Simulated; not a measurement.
**What TiAl (Pm-3m) distorts into**

Which phase does TiAl (Pm-3m) fall into along its unstable mode, and how much energy does it gain?

Main program and level: unnamed code; DFT LDA, scalar-relativistic, plane waves, PAW.

The database entry behind the starting cell lists a temperature of 1381 K, so it need not match the best structure at ambient conditions.

### 1. Starting point

It takes space group Pm-3m (No. 221, cubic). Conventional cell: a = 3.124 Å, b = 3.124 Å, c = 3.124 Å, α = 90.00°, β = 90.00°, γ = 90.00°. Nearest to Ti lie 8 Al at 2.71 Å. Al has 8 Ti at 2.71 Å nearest. Farther neighbours are not listed.

### 2. Response at finite wavevector

The cell comes from relaxations at this level that are not shown. Stability and thermal properties need the whole zone. Linear response on a 4×4×4 q mesh gives force constants as far as a supercell of that size would.

input.yaml

```yaml
crystal:
  lattice:
    - [3.1242198621, 0.0, 0.0]
    - [0.0, 3.1242198621, 0.0]
    - [0.0, 0.0, 3.1242198621]
  atoms:
    - { symbol: Ti, position: [0.5, 0.5, 0.5] }
    - { symbol: Al, position: [0.0, 0.0, 0.0] }
kpoints:
  mp_grid: { grid: [16, 16, 16] }
hamiltonian:
  xc: lda
scf:
  occupations: { method: methfessel_paxton, width: 0.2 }
output:
  eigenvalues: true
phonons:
  method: dfpt
  qmesh: [4, 4, 4]
  temperatures: { t_max: 1000, t_step: 50 }
  qpath:
    path:
      - [[0.0, 0.0, 0.0], [0.0, 0.5, 0.0], [0.5, 0.5, 0.0], [0.0, 0.0, 0.0], [0.5, 0.5, 0.5], [0.0, 0.5, 0.0]]
      - [[0.5, 0.5, 0.5], [0.5, 0.5, 0.0]]
    npoints: 10
```

Started as:

```bash
> dft run input.yaml --threads 4 --pin off --max-ram 7168MiB --backend cpu --events-out ev --progress --plain --runs-dir out
```

Numbers of over 12 decimals in the logs are rounded to 6 here.

Log:

```text
Engine: dft, aarch64-unknown-linux-gnu
Pseudopotentials: kind: paw
Pseudopotential: Ti, paw, valence charge 12, recommended cutoff 420 eV (normal), Ti.paw
Pseudopotential: Al, paw, valence charge 3, recommended cutoff 420 eV (normal), Al.paw
Functional definition: SPW92
  exchange = slater_x
  correlation = pw_c
Crystal: 2 atoms, lattice volume = 30.495 Å³
Basis set: ecut = 420 eV, 619 PW (Γ), exchange–correlation on 48×48×48 points (8 copies of the dense FFT grid, shifted against one another)
Bands: 12, of which v1, the nominal top of the filled ones, is band 8 counted from 1 (7 counted from 0)
Symmetry: 48 space group operations
k-points: 165 of 4096
Non-local potential: Ti, projectors of the file, l = 0: 3, l = 1: 2, l = 2: 3, l = 3: 1
Non-local potential: Al, projectors of the file, l = 0: 2, l = 1: 2, l = 2: 1
PAW form: soft (Blöchl's): semilocal exchange-correlation on the pseudo side does not see the compensation charge
PAW frozen core: Ti, regenerated for the run's functional, and the local potential with it (the file was generated under x = pbe(κ = 0.804, μ = 0.219515), c = pbe(β = 0.066725))
PAW frozen core: Al, regenerated for the run's functional, and the local potential with it (the file was generated under x = pbe(κ = 0.804, μ = 0.219515), c = pbe(β = 0.066725))
PAW one-centre angular grid: Ti, 590 points (default); XC on 64 Gauss nodes
PAW one-centre angular grid: Al, 110 points (default); XC on 64 Gauss nodes
Initial density: superposition of atomic densities (neutral atoms: chi_scale 0, normalization atom), corrected by the library's trained network
Initial wavefunctions: pseudopotential atomic-orbital guess
Functional: x = slater, c = lda
SCF iter   1: F=—  HF=-2963.745154 eV  |F-HF|=—  |Δ(HF+E_count)|=         —  Δρ=8.54e-3  dr2=3.36e-2  ethr=1.77e-3  ⟨swp⟩=5.0  Hψ=10186  notcnv=0
preconditioner: auto → none  [metal: Δε(μ)=0.009 eV  Ē_g=5.461 eV  σ=0.200 eV  W_gap=0.04  n_scr=6 (ndim 8)  ℏωp=17.8 eV  f_vac=0.000  D(μ)=2.51/eV (n_scr^D=26)  sad-step TF]
SCF iter   2: F=—  HF=-2963.741270 eV  |F-HF|=—  |Δ(HF+E_count)|=   3.88e-3  S|Δr|=    0.00e0  Δρ=5.92e-3  dr2=1.77e-2  ethr=2.24e-4  ⟨swp⟩=1.0  Hψ=3300  notcnv=0
SCF iter   3: F=—  HF=-2963.737111 eV  |F-HF|=—  |Δ(HF+E_count)|=   4.16e-3  S|Δr|=    0.00e0  Δρ=5.34e-4  dr2=2.65e-5  ethr=1.18e-4  ⟨swp⟩=2.0  Hψ=2302  notcnv=0
SCF iter   4: F=—  HF=-2963.737129 eV  |F-HF|=—  |Δ(HF+E_count)|=   1.74e-5  S|Δr|=    0.00e0  Δρ=5.48e-5  dr2=7.93e-7  ethr=1.77e-7  ⟨swp⟩=2.4  Hψ=2932  notcnv=0
SCF iter   5: F=—  HF=-2963.737127 eV  |F-HF|=—  |Δ(HF+E_count)|=   1.85e-6  S|Δr|=    0.00e0  Δρ=1.33e-5  dr2=4.66e-8  ethr=5.28e-9  ⟨swp⟩=2.5  Hψ=3227  notcnv=0
SCF iter   6: F=—  HF=-2963.737127 eV  |F-HF|=—  |Δ(HF+E_count)|=   1.54e-8  S|Δr|=    0.00e0  Δρ=1.06e-6  dr2=6.30e-10  ethr=3.11e-10  ⟨swp⟩=2.3  Hψ=3157  notcnv=0
SCF iter   7: F=—  HF=-2963.737127 eV  |F-HF|=—  |Δ(HF+E_count)|=  2.01e-10  S|Δr|=    0.00e0  Δρ=1.51e-7  dr2=1.04e-11  ethr=4.20e-12  ⟨swp⟩=2.1  Hψ=2509  notcnv=0
SCF iter   8: F=-2963.737127 eV  HF=-2963.737127 eV  |F-HF|=1.82e-12  |Δ(HF+E_count)|=  1.82e-12  S|Δr|=    0.00e0  Δρ=1.26e-8  dr2=7.71e-14  ethr=1.00e-12  ⟨swp⟩=4.6  Hψ=6135  notcnv=0
the search or the solves at the SCF's close seem to have found levels that the self-consistency loop had missed (the run counts 1). By its estimate they hold under 1e-12 electrons; where the run keeps them, the occupations were computed again with them
SCF 1 converged in 8 iterations: F = -2963.737127 eV  dr2 = 7.71e-14
  greatest PAW one-centre occupation: 0.999 electrons in one spin orbital (limit 2), on the Ti atom at site 0 (counted from 0), in its partial waves of l = 0
phonons: the bands overlap, so this run is a metal and interpolates without the dipole-dipole term. If the crystal is really an insulator or semiconductor, its LO-TO splitting is missing
NSCF: frozen V_eff on 165 k-points
NSCF: frozen V_eff on 405 k-points
DFPT response loops at q = (0, 0, 0) (fractional): preconditioner auto → Kerker (q_TF=auto, 2.424 Å⁻¹) (partly filled bands, converged f_vac=0.000); β = 1.00, the filter's whole step (`scf.mixing.beta` (0.50) is not read by the response loops under this deck's `scf.mixing.preconditioner`; to damp them name `kerker` or `kerker_dos`, under which they read `scf.mixing.beta`, and type it under 1.00, their step now; both keys bind the ground state too); Broyden in place of MSR1
NSCF: frozen V_eff on 2592 k-points
DFPT response loops at q = (0, 0, 0.25) (fractional): mixed as the last ones told, above
NSCF: frozen V_eff on 1458 k-points
DFPT response loops at q = (0, 0, -0.5) (fractional): mixed as the last ones told, above
NSCF: frozen V_eff on 4608 k-points
DFPT response loops at q = (0, 0.25, 0.25) (fractional): mixed as the last ones told, above
NSCF: frozen V_eff on 2592 k-points
DFPT response loops at q = (0, 0.25, -0.5) (fractional): mixed as the last ones told, above
NSCF: frozen V_eff on 1458 k-points
DFPT response loops at q = (0, -0.5, -0.5) (fractional): mixed as the last ones told, above
NSCF: frozen V_eff on 4352 k-points
DFPT response loops at q = (0.25, 0.25, 0.25) (fractional): mixed as the last ones told, above
NSCF: frozen V_eff on 4608 k-points
DFPT response loops at q = (0.25, 0.25, -0.5) (fractional): mixed as the last ones told, above
NSCF: frozen V_eff on 2592 k-points
DFPT response loops at q = (0.25, -0.5, -0.5) (fractional): mixed as the last ones told, above
NSCF: frozen V_eff on 810 k-points
DFPT response loops at q = (-0.5, -0.5, -0.5) (fractional): mixed as the last ones told, above
SCF converged after 8 iterations
Stability not checked: this state was not tested for a lower state beside it, because cold or Methfessel-Paxton smearing, or corrected tetrahedra, fill the levels in a way that the test cannot read (fill_not_monotonic; see scf.lower_state_search)
Free energy (F): -2963.737127 eV
Harris-Foulkes:  -2963.737127 eV  (|F-HF|=1.82e-12)
Internal energy: -2963.734004 eV  (E = F + TS)
E sigma→0 (E₀):  -2963.736346 eV
Entropy (-TS):   -0.003122 eV (-1.561 meV/atom)
Fermi energy:    11.874417 eV
--- Per-component energies (eV) ---
  E_band       = -152.902420
  E_kinetic    = 298.568270
  E_local      = -999.562513  (includes V_loc(G=0)·N_el)
  E_nonlocal   = 24.134954
  E_hartree    = 426.655434
  E_xc         = -137.244378
  E_vxc        = -152.529179  (∫ρ·V_xc dr)
  E_paw        = -1443.199509  (= ΣΔE_a)
  E_vpaw       = -176.824910  (= ΣTr[D̂ρ^β])
  E_aug_tail   = 0.000099  (compensation charges beyond the density's cutoff)
  E_ewald      = -1133.468028
  E_core_change = 0.381667  (= ΣΔE_core)
  E_smearing   = -0.003122  (= −TS)
  E_closure    = 0.000000  (closes the sum)
  Σ components = -2963.737127   (vs F -2963.737127, Δ=0.00e0)
--- Band table (eV; the first three rows and the last of 165) ---
  k-point 0: bands = [... 4 lower, 2.4397, 10.3302, 10.3302, 13.7448, 13.7448, 13.7448, 16.5422, 16.5422]
  k-point 1: bands = [... 4 lower, 2.5050, 10.3038, 10.3600, 13.6278, 13.6278, 13.7531, 16.2658, 16.7047]
  k-point 2: bands = [... 4 lower, 2.6995, 10.1963, 10.4468, 13.3439, 13.3439, 13.7768, 15.6783, 17.1271]
  k-point 164: bands = [... 4 lower, 8.6310, 8.6310, 8.6310, 12.7342, 14.8850, 14.8850, 15.0034, 15.0034]
--- Phonons (Γ-DFPT): 2 representative perturbations + reference (Σ response iterations 6) ---
  ASR residual: 4.707e-6 → 0.000e0 eV/Å²; symmetrization residual: 4.220e-7 eV/Å²
  ASR residual per site (eV/Å²): 4.71e-6 3.95e-7
  Γ frequencies (cm⁻¹): 0.00 0.00 0.00 327.68 327.68 327.68
--- Phonons (arbitrary-q DFPT): 10 irreducible q on the 4×4×4 mesh ---
  q = [0.0000, 0.0000, 0.0000] (star 1, of the zone-centre solve; hermiticity 1.24e-7, symmetrization 2.69e-13): -0.00 -0.00 0.00 327.68 327.68 327.68
  q = [0.0000, 0.0000, 0.2500] (star 6, 4 solved perturbations in 4032 linear systems a pass and spin channel, the states on 1296 of 4096 k-point pairs; hermiticity 1.93e-7, symmetrization 6.32e-13): 113.09 113.09 129.64 310.20 310.20 310.26
  q = [0.0000, 0.0000, -0.5000] (star 3, 4 solved perturbations in 2268 linear systems a pass and spin channel, the states on 729 of 4096 k-point pairs; hermiticity 3.77e-14, symmetrization 5.90e-13): 209.06 209.06 216.61 265.46 268.49 268.49
  q = [0.0000, 0.2500, 0.2500] (star 12, 4 solved perturbations in 7056 linear systems a pass and spin channel, the states on 2304 of 4096 k-point pairs; hermiticity 3.97e-7, symmetrization 1.43e-14): -77.91 151.05 217.13 272.79 302.25 347.34
  q = [0.0000, 0.2500, -0.5000] (star 12, 6 solved perturbations on 1296 of 4096 k-point pairs; hermiticity 2.17e-7, symmetrization 8.16e-15): 69.52 108.54 211.79 276.46 329.04 331.79
  q = [0.0000, -0.5000, -0.5000] (star 3, 4 solved perturbations in 2268 linear systems a pass and spin channel, the states on 729 of 4096 k-point pairs; hermiticity 4.61e-7, symmetrization 3.90e-14): -126.94 -126.94 215.58 288.64 350.10 350.10
  q = [0.2500, 0.2500, 0.2500] (star 8, 2 solved perturbations on 2176 of 4096 k-point pairs; hermiticity 1.29e-7, symmetrization 6.13e-13): 105.27 105.27 187.67 305.12 321.27 321.27
  q = [0.2500, 0.2500, -0.5000] (star 12, 4 solved perturbations in 7056 linear systems a pass and spin channel, the states on 2304 of 4096 k-point pairs; hermiticity 2.92e-7, symmetrization 6.75e-13): 109.63 112.85 215.14 268.06 327.05 336.02
  q = [0.2500, -0.5000, -0.5000] (star 6, 4 solved perturbations in 4032 linear systems a pass and spin channel, the states on 1296 of 4096 k-point pairs; hermiticity 1.57e-8, symmetrization 2.55e-13): 61.78 61.78 225.08 266.35 320.99 320.99
  q = [-0.5000, -0.5000, -0.5000] (star 1, 2 solved perturbations on 405 of 4096 k-point pairs; hermiticity 1.12e-13, symmetrization 2.94e-12): 195.44 195.44 195.44 244.64 244.64 244.64
  sum rule: each row above includes the acoustic sum rule's correction from the zone centre's row sums; it moved no ω² by more than (0.16 cm⁻¹)²
  mesh force constants: q→R imaginary residual 4.30e-18; ASR residual 4.707e-6 → 0.000e0 eV/Å²; symmetrization residual 3.553e-15 eV/Å²
  interpolated dispersion: 62 rows × 6 modes
  density of states and harmonic sums: on the 20×20×20 q-mesh, interpolated from the force constants of a 4×4×4 supercell (no non-analytic term)
  largest difference from the sums on the solved wave vectors: F 1.14e-2 eV, S 2.19e-5 and C_V 1.05e-5 eV/K
  zero-point energy: 0.080692 eV/cell   skipped modes (ω ≤ 0): 135, of them read as no rigid motion or as one in doubt: 132 (4.498e-1 modes/cell left out, lowest -126.94 cm⁻¹)   left out of the sums: 7.50e-2 of the cell's modes: C_V's classical limit lies that fraction below 3 k_B per atom; for a crystal, a wire or a layer, F and S can be off by more, and a phonons.interpolated_qmesh denser along its periods is the remedy for the sampling
```

It took 4.7 min on 4 threads of Arm Neoverse V2, shared host; peak memory 2.2 GiB.

This step gave:

| Quantity | Value |
| --- | --- |
| volume per atom | 15.25 Å³ |
| gap on the k-mesh | 0 eV |
| sum-rule residual before enforcement | 4.71e-6 eV/Å² |
| lowest frequency on the path | -126.9 cm⁻¹ |
| point group | m-3m |
| highest frequency on the path or at a solved wavevector | 352.6 cm⁻¹ |
| highest optical mode at the zone centre (no LO-TO term) | 327.7 cm⁻¹ |
| lowest optical zone-centre mode | 327.7 cm⁻¹ |
| lowest mode on the q mesh (acoustic modes at Γ apart) | -126.9 cm⁻¹ |

Frequencies (cm⁻¹) solved at each irreducible wavevector; negative means imaginary. Frequencies by wavevector, by row:

| q in reciprocal lattice units | star | mode 1 | mode 2 | mode 3 | mode 4 | mode 5 | mode 6 |
| --- | --- | --- | --- | --- | --- | --- | --- |
| 0 0 0 | 1 | 0 | 0 | 0 | 327.7 | 327.7 | 327.7 |
| 0 0 0.25 | 6 | 113.1 | 113.1 | 129.6 | 310.2 | 310.2 | 310.3 |
| 0 0 -0.5 | 3 | 209.1 | 209.1 | 216.6 | 265.5 | 268.5 | 268.5 |
| 0 0.25 0.25 | 12 | -77.9 | 151.1 | 217.1 | 272.8 | 302.2 | 347.3 |
| 0 0.25 -0.5 | 12 | 69.5 | 108.5 | 211.8 | 276.5 | 329 | 331.8 |
| 0 -0.5 -0.5 | 3 | -126.9 | -126.9 | 215.6 | 288.6 | 350.1 | 350.1 |
| 0.25 0.25 0.25 | 8 | 105.3 | 105.3 | 187.7 | 305.1 | 321.3 | 321.3 |
| 0.25 0.25 -0.5 | 12 | 109.6 | 112.8 | 215.1 | 268.1 | 327.1 | 336 |
| 0.25 -0.5 -0.5 | 6 | 61.8 | 61.8 | 225.1 | 266.4 | 321 | 321 |
| -0.5 -0.5 -0.5 | 1 | 195.4 | 195.4 | 195.4 | 244.6 | 244.6 | 244.6 |

Interpolated from a 4×4×4 q mesh. The phonon branches at the labelled points (cm⁻¹):

| point | branch 1 | branch 2 | branch 3 | branch 4 | branch 5 | branch 6 |
| --- | --- | --- | --- | --- | --- | --- |
| Γ | 0 | 0 | 0 | 328 | 328 | 328 |
| halfway | 113 | 113 | 130 | 310 | 310 | 310 |
| X | 209 | 209 | 217 | 266 | 268 | 268 |
| halfway | 70 | 108 | 212 | 276 | 329 | 332 |
| M | -127 | -127 | 216 | 289 | 350 | 350 |
| halfway | -78 | 151 | 217 | 273 | 302 | 347 |
| Γ | 0 | 0 | 0 | 328 | 328 | 328 |
| halfway | 105 | 105 | 188 | 305 | 321 | 321 |
| R | 195 | 195 | 195 | 245 | 245 | 245 |
| halfway | 110 | 113 | 215 | 268 | 327 | 336 |
| X | 209 | 209 | 217 | 266 | 268 | 268 |
| jump to R | 195 | 195 | 195 | 245 | 245 | 245 |
| halfway | 62 | 62 | 225 | 266 | 321 | 321 |
| M | -127 | -127 | 216 | 289 | 350 | 350 |

The phonon branches as a text plot (rows in cm⁻¹):

```
    343 |           ************                    **        ***
    323 |***       *      *    *************       ****      *
    303 |   ***   *        *****    *   *****     *    *    *
    283 |     ** * ********  **      ***    *    *      *  *  ***
    263 |      ****                          *  * ************
    243 |                                     ****        *
    223 |       *   *****    *         *           **    * ******
    203 |      *****     **   *      **       *****  ******
    183 |     *            **           *   **  *      ** *
    163 |    **   *            *           * *         *
    143 |    *    **         *      *    **      *    *    *
    123 |   *      *      *   *            **     ** **
    103 |                       *       *          **       *
     83 |  *                   *
     63 | **        *           ** *   *                     *
     43 | *                          **
     23 |*                       *
      3 |                         * *
    -17 |                        * *
    -37 |           *    *      *
    -57 |            *         *
    -77 |                    **
    -97 |            **   ***                                 *
   -117 |             ****                                     **
         Γ      X      M          Γ            R        X|R     M
```

Symmetry leaves 10 wavevectors to solve. The lowest mode among them, the acoustic zeros apart, lies at q = (0, -0.5, -0.5) and is imaginary, 126.9i cm⁻¹, so the energy falls along it.

### 3. The mode frozen in, largest atomic shift 0 Å

The mode followed lies at q = (0, -0.5, -0.5) with frequency 126.9i cm⁻¹ and is 2-fold degenerate, the softest among the wavevectors solved. At small amplitude the distorted cell has space group no. 10 by a symmetry search on the positions. The undistorted cell that holds it gives the zero of energy on the same k mesh.

System of this step: TiAl. Symmetry: Pm-3m, No. 221, cubic system. Conventional cell: a = 3.124 Å, b = 3.124 Å, c = 3.124 Å, α = 90.00°, β = 90.00°, γ = 90.00°. Nearest to Ti lie 8 Al at 2.71 Å. Nearest to Al lie 8 Ti at 2.71 Å. Farther neighbours are not listed.

input.yaml

```yaml
crystal:
  lattice:
    - [-3.1242198621, 0.0, 0.0]
    - [0.0, -3.1242198621, -3.1242198621]
    - [0.0, -3.1242198621, 3.1242198621]
  atoms:
    - { symbol: Ti, position: [0.5, 0.0, 0.5] }
    - { symbol: Ti, position: [0.5, 0.5, 0.0] }
    - { symbol: Al, position: [1.0, 1.0, 0.0] }
    - { symbol: Al, position: [1.0, 0.5, 0.5] }
kpoints:
  mp_grid: { grid: [14, 10, 10] }
hamiltonian:
  xc: lda
scf:
  occupations: { method: methfessel_paxton, width: 0.2 }
output:
  forces: true
  stress: true
  eigenvalues: true
```

Log:

```text
[...]
Crystal: 4 atoms, lattice volume = 60.989 Å³
Basis set: ecut = 420 eV, 1195 PW (Γ)
Bands: 19, of which v1, the nominal top of the filled ones, is band 15 counted from 1 (14 counted from 0)
Symmetry: 32 space group operations
[...]
k-points: 168 of 1400
[...]
--- Band table (eV; the first three rows and the last of 168) ---
  k-point 0: bands = [... 11 lower, 9.8447, 10.3304, 10.3310, 10.3646, 12.5650, 12.5650, 13.7456, 13.7456]
  k-point 1: bands = [... 11 lower, 9.8562, 10.3178, 10.3501, 10.8231, 12.5613, 12.5919, 13.5898, 13.6374]
  k-point 2: bands = [... 11 lower, 9.8896, 10.2800, 10.3912, 11.3365, 12.5569, 12.6704, 13.1665, 13.3906]
  k-point 167: bands = [... 11 lower, 9.8443, 9.8452, 9.8452, 10.3656, 10.3656, 12.5649, 12.5649, 12.5655]
[key lines of the parts left out:]
SCF converged after 6 iterations
Free energy (F): -5927.476264 eV
Fermi energy:    11.876013 eV
P = ⅓ Tr σ = -0.0220 GPa (-0.220 kbar)
```

Elapsed: 2.2 s, on 4 threads; peak memory 0.44 GiB; 8.1 s of CPU time.

This step gave:

```yaml
pressure: -0.02203 GPa
energy_from_the_undistorted_cell: 0 meV/atom
```

The run ends at a pressure of -0.02 GPa.

### 4. The mode frozen in, largest atomic shift 0.22 Å

The atoms are moved along the unstable eigenvector, the largest shift by 0.22 Å, with the cell fixed.

input.yaml, the sections that differ from step 3:

```yaml
crystal:
  lattice:
    - [-3.1242198621, 0.0, 0.0]
    - [0.0, -3.1242198621, -3.1242198621]
    - [0.0, -3.1242198621, 3.1242198621]
  atoms:
    - { symbol: Ti, position: [0.5, -0.0169336287, 0.54681601] }
    - { symbol: Ti, position: [0.5, 0.5169336287, -0.04681601] }
    - { symbol: Al, position: [1.0, 1.0169364678, 0.0468238593] }
    - { symbol: Al, position: [1.0, 0.4830635322, 0.4531761407] }
# kpoints, hamiltonian, scf, output: as in step 3
```

Log:

```text
[...]
Crystal: 4 atoms, lattice volume = 60.989 Å³
Basis set: ecut = 420 eV, 1195 PW (Γ)
Bands: 19, of which v1, the nominal top of the filled ones, is band 15 counted from 1 (14 counted from 0)
Symmetry: 4 space group operations
[...]
k-points: 416 of 1400
[...]
--- Band table (eV; the first three rows and the last of 416) ---
  k-point 0: bands = [... 11 lower, 9.7490, 10.4056, 10.4076, 10.7316, 12.4663, 12.6619, 13.6269, 13.9073]
  k-point 1: bands = [... 11 lower, 9.5831, 10.3893, 10.6444, 10.8910, 12.4793, 12.6619, 13.5381, 13.8528]
  k-point 2: bands = [... 11 lower, 9.5615, 10.4137, 10.6794, 11.2946, 12.5066, 12.6756, 13.3292, 13.4872]
  k-point 415: bands = [... 11 lower, 9.6198, 9.7602, 9.7863, 10.6407, 10.8783, 12.3949, 12.7356, 12.7759]
[key lines of the parts left out:]
SCF converged after 6 iterations
Free energy (F): -5927.541127 eV
Fermi energy:    11.687449 eV
P = ⅓ Tr σ = 0.9286 GPa (9.286 kbar)
```

The job ended after 5.2 s (4 threads; peak memory 0.63 GiB; 20 s of CPU time).

Numbers from this step:

| Quantity | Value |
| --- | --- |
| pressure | 0.9286 GPa |
| energy from the undistorted cell | -15.58 meV/atom |

The energy, extrapolated to zero smearing, is -15.58 meV/atom against the undistorted cell.

The run ends at a pressure of 0.93 GPa, with forces up to 0.23 eV/Å.

### 5. Energy along the mode, all amplitudes (two of the runs are shown above)

An imaginary frequency means negative curvature, so the energy should fall and then rise again as anharmonic terms take over.

This step gave:

```yaml
depth_at_the_lowest_point_sampled: 15.58 meV/atom
largest_atomic_shift_at_that_point: 0.22 Å
```

Table of energy from the parent by largest atomic shift:

| largest atomic shift (Å) | energy from the parent (meV/atom) |
| --- | --- |
| 0.000 | 0 |
| 0.040 | -1.60 |
| 0.080 | -5.51 |
| 0.140 | -12.4 |
| 0.220 | -15.6 |
| 0.320 | 5.24 |

Displacement at unit largest shift by atom:

| atom | x (Å) | y (Å) | z (Å) | size |
| --- | --- | --- | --- | --- |
| Ti1 | 0.000 | -0.424 | 0.905 | 0.999 |
| Ti2 | 0.000 | 0.424 | -0.905 | 0.999 |
| Al3 | 0.000 | -0.905 | 0.424 | 0.999 |
| Al4 | 0.000 | 0.905 | -0.424 | 0.999 |

The lowest of the steps tried is at 0.22 Å, 15.6 meV/atom below the parent; the bottom of the well need not coincide with a step.

[end of part 1 of 2]

[Logs are printed without paths, hosts, clocks, repeated set-up lines and the standing remarks that a program may print on its own settings, such as how far it seeks lower states.]

[Hosts, paths, dates, database ids (printed as entryN), source tags and the programs' standing remarks are cut or masked in the printed files.]
